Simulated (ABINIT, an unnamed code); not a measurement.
# A GW chain in ABINIT: AlAs (F-43m)

Aim: the G0W0 gap of AlAs (F-43m) on PBE, step by step.

Calculated with ABINIT 10.8.3; PBE and many-body steps on it, plane waves.

**Experimental background.**

- Gap 3.018 eV: lowest direct gap at Gamma; earlier measurement quoted from literature, technique not stated; 300 K; bulk crystal (pure AlAs, literature value used as model input) (quoted in “Simultaneous Measurement of Mid-Infrared Refractive Indices in Thin-Film Heterostructures: Methodology and Results for GaAs/AlGaAs”, 2023, arxiv:2301.08293).

## (1) Starting point

The structure is cubic, space group F-43m (No. 216). The conventional cell has a = 5.661 Å, b = 5.661 Å, c = 5.661 Å, α = 90.00°, β = 90.00°, γ = 90.00°. Al has 4 As at 2.45 Å nearest. As has 4 Al at 2.45 Å nearest. Farther neighbours are not listed.

The cell and positions come from the Crystallography Open Database and are kept as given unless a step says otherwise.

## (2) Ground state

This step: ABINIT 10.8.3; DFT, PBE, plane waves, norm-conserving pseudopotentials.

The ground-state density comes first.

File run.abi:

```
acell 3*1.0 Angstrom
rprim 
  0.000000000000 2.830400000000 2.830400000000
  2.830400000000 0.000000000000 2.830400000000
  2.830400000000 2.830400000000 -0.000000000000
ntypat 2
znucl 13 33
natom 2
typat 1 2
xred 
  0.000000000000 0.000000000000 0.000000000000
  0.250000000000 0.250000000000 0.250000000000
pp_dirpath "pseudos"
pseudos "Al.upf, As.upf"
ecut 44
ngkpt 6 6 6
nshiftk 1
shiftk 0 0 0
kptopt 1
chksymbreak 0
nband 18
occopt 1
tolvrs 1e-10
nstep 60
prtwf 0
optforces 0
optstress 0
indata_prefix "in"
outdata_prefix "out"
tmpdata_prefix "tmp"
```

On the command line:

```console
OMP_NUM_THREADS=1 mpirun -n 4 abinit run.abi > log
```

Numbers of over 12 decimals in the logs are rounded to 6 here.

The log of the run:

```text
.Version 10.8.3 of ABINIT. v10.8.2 released Aug 2026.

 Symmetries : space group F-4 3 m (#216); Bravais cF (face-center cubic)
================================================================================
 Values of the parameters that define the memory need of the present run
     intxc =       0    ionmov =       0      iscf =       7    lmnmax =       6
     lnmax =       6     mgfft =      48  mpssoang =       3    mqgrid =    3001
     natom =       2  nloc_mem =       1    nspden =       1   nspinor =       1
    nsppol =       1      nsym =      24    n1xccc =    2501    ntypat =       2
    occopt =       1   xclevel =       2
-    mband =          18        mffmem =           1         mkmem =           4
       mpw =        4285          nfft =      110592          nkpt =          16
================================================================================
  Rough estimation (10% accuracy) of disk space for files :
================================================================================

--------------------------------------------------------------------------------
------------- Echo of variables that govern the present computation ------------
--------------------------------------------------------------------------------
 -outvars: echo values of preprocessed input variables --------
            acell      1.8897261259E+00  1.8897261259E+00  1.8897261259E+00 Bohr

      chksymbreak           0
             ecut      4.40000000E+01 Hartree
-          fftalg         312

              ixc     -101130
              kpt      0.00000000E+00  0.00000000E+00  0.00000000E+00
                       1.66666667E-01  0.00000000E+00  0.00000000E+00
                       3.33333333E-01  0.00000000E+00  0.00000000E+00
                       5.00000000E-01  0.00000000E+00  0.00000000E+00
                       1.66666667E-01  1.66666667E-01  0.00000000E+00
                       3.33333333E-01  1.66666667E-01  0.00000000E+00
                       5.00000000E-01  1.66666667E-01  0.00000000E+00
                      -3.33333333E-01  1.66666667E-01  0.00000000E+00
                      -1.66666667E-01  1.66666667E-01  0.00000000E+00
   [... 5 further rows ...]
                      -3.33333333E-01  3.33333333E-01  1.66666667E-01
                      -3.33333333E-01  5.00000000E-01  1.66666667E-01
         kptrlatt        6    0    0      0    6    0      0    0    6
          kptrlen      4.53850618E+01
P           mkmem           4
            natom           2
            nband          18
            ngfft          48      48      48
             nkpt          16
            nstep          60
             nsym          24
           ntypat           2
              occ      2.000000  2.000000  2.000000  2.000000  2.000000  2.000000
                       2.000000  2.000000  2.000000  2.000000  2.000000  2.000000
                       2.000000  0.000000  0.000000  0.000000  0.000000  0.000000
        optforces           0
        optstress           0
            prtwf           0
            rprim      0.0000000000E+00  2.8304000000E+00  2.8304000000E+00
[...]
spgroup         216

           tolvrs      1.00000000E-10

             xred      0.0000000000E+00  0.0000000000E+00  0.0000000000E+00
[...]
znucl       13.00000   33.00000

================================================================================

 chkinp: Checking input parameters for consistency.

================================================================================
== DATASET  1 ==================================================================
-   mpi_nproc: 4, omp_nthreads: 1 (-1 if OMP is not activated)

--- !DatasetInfo
iteration_state: {dtset: 1, }
dimensions: {natom: 2, nkpt: 16, mband: 18, nsppol: 1, nspinor: 1, nspden: 1, mpw: 4285, }
cutoff_energies: {ecut:  44.0, pawecutdg:  -1.0, }
electrons: {nelect:   2.60000000E+01, charge:   0.00000000E+00, occopt:   1.00000000E+00, tsmear:   1.00000000E-02, }

 Real(R)+Recip(G) space primitive vectors, cartesian coordinates (Bohr,Bohr^-1):
 R(1)=  0.0000000  5.3486808  5.3486808  G(1)= -0.0934810  0.0934810  0.0934810
 R(2)=  5.3486808  0.0000000  5.3486808  G(2)=  0.0934810 -0.0934810  0.0934810
 R(3)=  5.3486808  5.3486808  0.0000000  G(3)=  0.0934810  0.0934810 -0.0934810
 Unit cell volume ucvol=  3.0603426E+02 bohr^3
 Angles (23,13,12)=  6.00000000E+01  6.00000000E+01  6.00000000E+01 degrees

 getcut: wavevector=  0.0000  0.0000  0.0000  ngfft=  48  48  48
         ecut(hartree)=     44.000   => boxcut(ratio)=   2.12514

--- Pseudopotential description ------------------------------------------------
- Al Generated using ONCVPSP code by D. R. Hamann
- 13.00000   3.00000  171031                  znucl, zion, pspdat
12 -101130 2 -1 1876                          pspcod,pspxc,lmax,lloc,mmax
     nproj     2     2     2
  pspatm : epsatm=    4.08140545
         --- l  ekb(1:nproj) -->
[...]
pspatm: atomic psp has been read  and splines computed

- As Generated using ONCVPSP code by D. R. Hamann
- 33.00000  23.00000  171031                  znucl, zion, pspdat
12 -101130 2 -1 1358                          pspcod,pspxc,lmax,lloc,mmax
     nproj     2     2     2
  pspatm : epsatm=   24.77333152
         --- l  ekb(1:nproj) -->
[...]
2  -10.105298   -4.355719
 pspatm: atomic psp has been read  and splines computed

   7.50223161E+02                                ecore*ucvol(ha*bohr**3)
--------------------------------------------------------------------------------

_setup2: Arith. and geom. avg. npw (full set) are    4268.069    4268.053

================================================================================

--- !BeginCycle
iteration_state: {dtset: 1, }
solver: {iscf: 7, nstep: 60, nline: 4, wfoptalg: 0, }
tolerances: {tolvrs: 1.00E-10, }

     iter   Etot(hartree)      deltaE(h)  residm     vres2
 ETOT  1  -305.83792721501    -3.058E+02 1.781E+00 1.091E+02
 ETOT  2  -307.54063345105    -1.703E+00 3.846E-02 4.777E+02
 ETOT  3  -307.58820697010    -4.757E-02 4.514E-03 1.198E+02
 ETOT  4  -307.60267746500    -1.447E-02 1.983E-03 7.179E-01
 ETOT  5  -307.60278660411    -1.091E-04 4.623E-04 1.376E-01
 ETOT  6  -307.60279977129    -1.317E-05 2.051E-04 3.428E-03
 ETOT  7  -307.60280014117    -3.699E-07 3.074E-04 2.423E-05
 ETOT  8  -307.60280014182    -6.482E-10 1.383E-04 1.331E-06
 ETOT  9  -307.60280014193    -1.093E-10 4.750E-04 1.362E-08
 ETOT 10  -307.60280014195    -1.813E-11 2.105E-04 4.006E-10
 ETOT 11  -307.60280014190     5.230E-11 5.717E-04 1.416E-11

 At SCF step   11       vres2   =  1.42E-11 < tolvrs=  1.00E-10 =>converged.

--- !ResultsGS
iteration_state: {dtset: 1, }
comment   : Summary of ground state results
lattice_vectors:
- [  0.0000000,   5.3486808,   5.3486808, ]
- [  5.3486808,   0.0000000,   5.3486808, ]
- [  5.3486808,   5.3486808,  -0.0000000, ]
lattice_lengths: [   7.56418,    7.56418,    7.56418, ]
lattice_angles: [ 60.000,  60.000,  60.000, ] # degrees, (23, 13, 12)
lattice_volume:   3.0603426E+02
convergence: {deltae:  5.230E-11, res2:  1.416E-11, residm:  5.717E-04, diffor:  0.000E+00, }
etotal    :  -3.07602800E+02
entropy   :   0.00000000E+00
fermie    :   1.62937956E-01
cartesian_stress_tensor: null
pressure_GPa: null
xred      :
- [  0.0000E+00,   0.0000E+00,   0.0000E+00, Al]
- [  2.5000E-01,   2.5000E-01,   2.5000E-01, As]
cartesian_forces: null
force_length_stats: {min: null, max: null, mean: null, }

 Integrated electronic density in atomic spheres:
 ------------------------------------------------
 Atom  Sphere_radius  Integrated_density
    1        2.00000          0.89324871
    2        2.00000         20.42847242
================================================================================

 ----iterations are completed or convergence reached----

 Mean square residual over all n,k,spin=   19.976E-07; max=  57.169E-05
 reduced coordinates (array xred) for    2 atoms
       0.000000000000      0.000000000000      0.000000000000
       0.250000000000      0.250000000000      0.250000000000
 rms dE/dt=  0.0000E+00; max dE/dt=  0.0000E+00; dE/dt below (all hartree)
    1       0.000000000000      0.000000000000      0.000000000000
    2       0.000000000000      0.000000000000      0.000000000000

 cartesian coordinates (angstrom) at end:
    1      0.000000     0.000000     0.000000
    2      1.415200     1.415200     1.415200
 length scales=  1.889726125908  1.889726125908  1.889726125908 bohr
              =  1.000000000000  1.000000000000  1.000000000000 angstroms
 prteigrs : about to open file out_EIG
 Fermi (or HOMO) energy (hartree) =   0.16294   Average Vxc (hartree)=  -0.34175
 Eigenvalues (hartree) for nkpt=  16  k points:
 kpt#   1, nband= 18, wtk=  0.00463, kpt=  0.0000  0.0000  0.0000 (reduced coord)
  -6.60227   -4.52014   -4.52014   -4.52014   -1.10161   -1.10161   -1.10161   -1.10116
  -1.10116   -0.27342    0.16294    0.16294    0.16294    0.23806    0.32071    0.32071
   0.32071    0.49221
 prteigrs : prtvol=0 or 1, do not print more k-points.

--- !EnergyTerms
iteration_state     : {dtset: 1, }
comment             : Components of total free energy in Hartree
kinetic             :  1.37119837832260E+02
hartree             :  1.42563149355410E+02
xc                  : -2.87496217684736E+01
Ewald energy        : -1.20465356001332E+02
psp_core            :  2.45143523140035E+00
local_psp           : -3.63462351889630E+02
non_local_psp       : -7.70598929015318E+01
total_energy        : -3.07602800141897E+02
total_energy_eV     : -8.37029860500645E+03
band_energy         : -5.14080203324395E+01

== END DATASET(S) ==============================================================
================================================================================

 -outvars: echo values of variables after computation  --------
           etotal     -3.0760280014E+02
            nband          18
             nkpt          16
          spgroup         216
 [... the other variables as echoed above ...]

 Calculation completed.
```

Wall time 14 s (4 MPI ranks of Arm Neoverse V1, shared host); peak memory 0.34 GiB; 57 s of CPU time.

Numbers from this step:

```
total energy               : -8370.2986 eV
gap                        : 1.436 eV
k of the valence top       : 0, 0, 0
k of the conduction bottom : 0.5, 0.5, 0
least direct gap           : 2.044 eV
```

The gap is indirect, with the least direct gap 0.61 eV higher.

(Part 1 of 3 ends here.)

[Paths, hosts, dates, memory and timing lines, banners, echoed tables and standing remarks are left out of the program output.]

[Logs are printed without paths, hosts, clocks, repeated set-up lines and the standing remarks that a program may print on its own settings, such as how far it seeks lower states.]

[Runs of the session that timed out or met a known fault of the program may be left out.]

[Hosts, paths, dates, database ids (printed as entryN), source tags and the programs' standing remarks are cut or masked in the printed files.]

[G0W0 gaps are taken among the corrected bands and points alone; a level outside them can change the order at an edge.]

[Where the unnamed code stands beside ABINIT at settings called matched, ABINIT's density can come from a denser mesh and the files from another edition; pairs whose starting gaps differed by over 0.03 eV were left out, so agreement reads better than it is.]
